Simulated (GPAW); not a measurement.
**Collinear magnetic orders of VS2 monolayer with GPAW**

Aim: find out whether VS2 monolayer carries moments, and which collinear order costs least.

Program: GPAW 26.7.0. Level of theory: PBE with U = 2.56 eV on V d; plane waves with GPAW's PAW setups, scalar-relativistic. Results are calculated unless marked as measured.

This is a report of a sequence of runs, with most program output left out.

**1. Set-up**

The cell holds 3 atoms: 1 V and 2 S. Its edges and angles: a = 3.270 Å, b = 3.270 Å, c = 17.840 Å, α = 90.0°, β = 90.0°, γ = 120.0°. It derives from VS2. one layer cut from the bulk crystal, unrelaxed, 15 A of vacuum. Vacuum lies along c.

**2. Run 1 (ferro +)**

The parallel start comes first: it fits the smallest cell, keeps the most symmetry and shows whether parallel moments form. A Hubbard term is added for the open shell, at a value in common use.

File order1.py:

```python
import json
import numpy as np
from ase import Atoms
from ase.parallel import paropen, parprint
from gpaw import GPAW

atoms = Atoms(['V', 'S', 'S'],
    cell=[[3.269665, 0.0, 0.0],
         [-1.634833, 2.831613, 0.0],
         [0.0, 0.0, 17.840478]],
    scaled_positions=[[0.0, 0.0, 0.5],
         [0.333333, 0.666667, 0.420392],
         [0.666667, 0.333333, 0.579608]],
    pbc=True,
    magmoms=[2.0, 0.0, 0.0])
atoms.calc = GPAW(mode={'name': 'pw', 'ecut': 550},
    xc='PBE',
    kpts={'size': (6, 6, 1), 'gamma': True},
    occupations={'name': 'fermi-dirac', 'width': 0.05},
    convergence={'density': 1e-05, 'energy': 1e-05},
    maxiter=200,
    setups={'V': ':d,2.56'},
    symmetry={'tolerance': 1e-4},
    txt='order1.txt')
e = atoms.get_potential_energy(force_consistent=True)
res = {'free_energy': e, 'energy_sigma0': atoms.get_potential_energy(), 'fermi_energy': atoms.calc.get_fermi_level()}
res['moments'] = atoms.get_magnetic_moments().tolist()
res['total'] = atoms.get_magnetic_moment()
parprint('site moments (muB):', np.round(res['moments'], 3))
parprint(f"total moment: {res['total']:.3f} muB")
parprint(f'free energy: {e:.6f} eV')
atoms.calc.write('order1.gpw')
with paropen('results.json', 'w') as f:
    json.dump(res, f)
```

Started as:

```
OMP_NUM_THREADS=1 python3 order1.py > order1.log
```

Run time: 19 s. Hardware: 1 MPI rank of AMD EPYC 9R45, shared host; peak memory 0.24 GiB.

Spin moment in the augmentation sphere by atom:

| atom | spin moment in the augmentation sphere (μB) |
| --- | --- |
| V1 | 1.20 |
| S2 | -0.11 |
| S3 | -0.11 |

This step gave:

```
magnetization : 1.024 μB
final state   : ferromagnetic
```

After 19 cycles the largest moment stands at 1.20 μB.

**3. Order 2, typed as antiferro q=(0,1/2,0) +-**

An opposed order shows whether the pairs that it reverses prefer unlike signs.

The cell is doubled to 6 atoms to hold this order. Its mesh is chosen so that both cells sample the same points.

File order2.py:

```python
import json
import numpy as np
from ase import Atoms
from ase.parallel import paropen, parprint
from gpaw import GPAW

atoms = Atoms(['V', 'V', 'S', 'S', 'S', 'S'],
    cell=[[3.269665, 0.0, 0.0],
         [-3.269666, 5.663226, 0.0],
         [0.0, 0.0, 17.840478]],
    scaled_positions=[[0.0, 0.0, 0.5],
         [0.0, 0.5, 0.5],
         [0.333333, 0.3333335, 0.420392],
         [0.333333, 0.8333335, 0.420392],
         [0.666667, 0.1666665, 0.579608],
         [0.666667, 0.6666665, 0.579608]],
    pbc=True,
    magmoms=[2.0, -2.0, 0.0, 0.0, 0.0, 0.0])
atoms.calc = GPAW(mode={'name': 'pw', 'ecut': 550},
    xc='PBE',
    kpts={'size': (6, 3, 1), 'gamma': True},
    occupations={'name': 'fermi-dirac', 'width': 0.05},
    convergence={'density': 1e-05, 'energy': 1e-05},
    maxiter=200,
    setups={'V': ':d,2.56'},
    symmetry={'tolerance': 1e-4},
    txt='order2.txt')
e = atoms.get_potential_energy(force_consistent=True)
res = {'free_energy': e, 'energy_sigma0': atoms.get_potential_energy(), 'fermi_energy': atoms.calc.get_fermi_level()}
res['moments'] = atoms.get_magnetic_moments().tolist()
res['total'] = atoms.get_magnetic_moment()
parprint('site moments (muB):', np.round(res['moments'], 3))
parprint(f"total moment: {res['total']:.3f} muB")
parprint(f'free energy: {e:.6f} eV')
atoms.calc.write('order2.gpw')
with paropen('results.json', 'w') as f:
    json.dump(res, f)
```

Started as:

```
OMP_NUM_THREADS=1 python3 order2.py > order2.log
```

It took 3 min on 1 MPI rank; peak memory 0.44 GiB.

Spin moment in the augmentation sphere by atom:

| atom | spin moment in the augmentation sphere (μB) |
| --- | --- |
| V1 | 1.25 |
| V2 | -1.25 |
| S3 | 0.02 |
| S4 | -0.02 |
| S5 | -0.02 |
| S6 | 0.02 |

Numbers from this step:

- magnetization: 0 μB
- final state: antiferromagnetic

It lies 8.50 meV a seeded atom over the first start, and its largest moment is 1.25 μB against 1.20 μB.

**4. Order 3, typed as no spin polarisation**

A run without seeds gives the energy of the state without moments.

File nospin.py:

```python
import json
import numpy as np
from ase import Atoms
from ase.parallel import paropen, parprint
from gpaw import GPAW

atoms = Atoms(['V', 'S', 'S'],
    cell=[[3.269665, -0.0, 0.0],
         [-1.634833, 2.831613, 0.0],
         [0.0, 0.0, 17.840478]],
    scaled_positions=[[0.0, 0.0, 0.5],
         [0.333333, 0.666667, 0.420392],
         [0.666667, 0.333333, 0.579608]],
    pbc=True)
atoms.calc = GPAW(mode={'name': 'pw', 'ecut': 550},
    xc='PBE',
    kpts={'size': (6, 6, 1), 'gamma': True},
    occupations={'name': 'fermi-dirac', 'width': 0.05},
    convergence={'density': 1e-05, 'energy': 1e-05},
    maxiter=200,
    setups={'V': ':d,2.56'},
    symmetry={'tolerance': 1e-4},
    txt='nospin.txt')
e = atoms.get_potential_energy(force_consistent=True)
res = {'free_energy': e, 'energy_sigma0': atoms.get_potential_energy(), 'fermi_energy': atoms.calc.get_fermi_level()}
parprint(f'free energy: {e:.6f} eV')
atoms.calc.write('nospin.gpw')
with paropen('results.json', 'w') as f:
    json.dump(res, f)
```

Started as:

```
OMP_NUM_THREADS=1 python3 nospin.py > nospin.log
```

The job ended after 8.1 s (1 MPI rank; peak memory 0.2 GiB).

Read from the output:

* final state: non-magnetic (no spin polarisation)

It lies 337 meV a seeded atom over the first start.

**5. An attempt with other settings**

A slip in the input shows what the program catches and what it lets pass.

File run.py:

```python
import json
import numpy as np
from ase import Atoms
from ase.parallel import paropen, parprint
from gpaw import GPAW

atoms = Atoms(['V', 'S', 'S'],
    cell=[[3.269665, 0.0, 0.0],
         [-1.634833, 2.831613, 0.0],
         [0.0, 0.0, 17.840478]],
    scaled_positions=[[0.0, 0.0, 0.5],
         [0.333333, 0.666667, 0.420392],
         [0.666667, 0.333333, 0.579608]],
    pbc=True,
    magmoms=[2.0, 0.0, 0.0])
atoms.calc = GPAW(mode={'name': 'pw', 'ecut': 550},
    xc='PBE',
    kpts={'size': (6, 6, 1), 'gamma': True},
    occupation={'name': 'fermi-dirac', 'width': 0.05},
    convergence={'density': 1e-05, 'energy': 1e-05},
    maxiter=50,
    setups={'V': ':d,2.56'},
    symmetry={'tolerance': 1e-4},
    txt='run.txt')
e = atoms.get_potential_energy(force_consistent=True)
res = {'free_energy': e, 'energy_sigma0': atoms.get_potential_energy(), 'fermi_energy': atoms.calc.get_fermi_level()}
res['moments'] = atoms.get_magnetic_moments().tolist()
res['total'] = atoms.get_magnetic_moment()
parprint('site moments (muB):', np.round(res['moments'], 3))
parprint(f"total moment: {res['total']:.3f} muB")
parprint(f'free energy: {e:.6f} eV')
atoms.calc.write('run.gpw')
with paropen('results.json', 'w') as f:
    json.dump(res, f)
```

Started as:

```
OMP_NUM_THREADS=1 python3 run.py > run.log
```

The job ended after 0.98 s (1 MPI rank; peak memory 0.1 GiB).

The input was rejected at the start.

The program's message: “TypeError: GPAW() got an unexpected keyword argument 'occupation'”

A key was misspelt on purpose.

The name must match the manual letter for letter.

**6. Ranking**

These are free energies at a smearing of 0.05 eV, so its entropy term is in the differences. They are divided by the number of seeded atoms, so that cells of unlike size compare. Wavevectors q in the names are fractions of the reciprocal vectors of the first run's cell.

Orders:

| start | final state | typed order kept | energy over the lowest (meV a seeded atom) | largest site moment (μB) | net moment (μB a primitive cell) | mesh matched | CPU time (s) |
| --- | --- | --- | --- | --- | --- | --- | --- |
| ferro + | ferromagnetic | yes | 0 | 1.203 | 1.024 | yes | 18.67 |
| antiferro q=(0,1/2,0) +- | antiferromagnetic | yes | 8.498 | 1.254 | 0 | yes | 178.2 |
| no spin polarisation | non-magnetic | - | 337.3 | 0 | 0 | yes | 8.03 |

**7. Summary of results**

- lowest state found: ferromagnetic (typed ferro +)
- largest site moment: 1.20 μB
- next state: antiferromagnetic, 8.50 meV a seeded atom higher
- run without spin seeds, over the lowest: 337 meV a seeded atom

In words: The lowest state found is ferromagnetic, reached from the start ferro +, with moments up to 1.20 μB. The next state costs 8.5 meV a seeded atom. Under a U a spinless open shell is left with part-filled orbitals, which the U penalises, so its energy is no clean measure of what the moments gain. Only 3 starts are shown; other collinear patterns, canted and longer-period orders are not. Under a U a part-filled d shell can order its orbitals; no such lower state was searched for, and the cell's symmetry can forbid it.

[Logs and program files are shortened in this print: banners, set-up blocks, solver, clock and traceback lines can be left out without a mark of their own.]

[Logs are printed without paths, hosts, clocks, repeated set-up lines and the standing remarks that a program may print on its own settings, such as how far it seeks lower states.]

[Hosts, paths, dates, database ids (printed as entryN), source tags and the programs' standing remarks are cut or masked in the printed files.]

[Where a cell is said to come from a database of computed structures, the database is the Materials Project.]
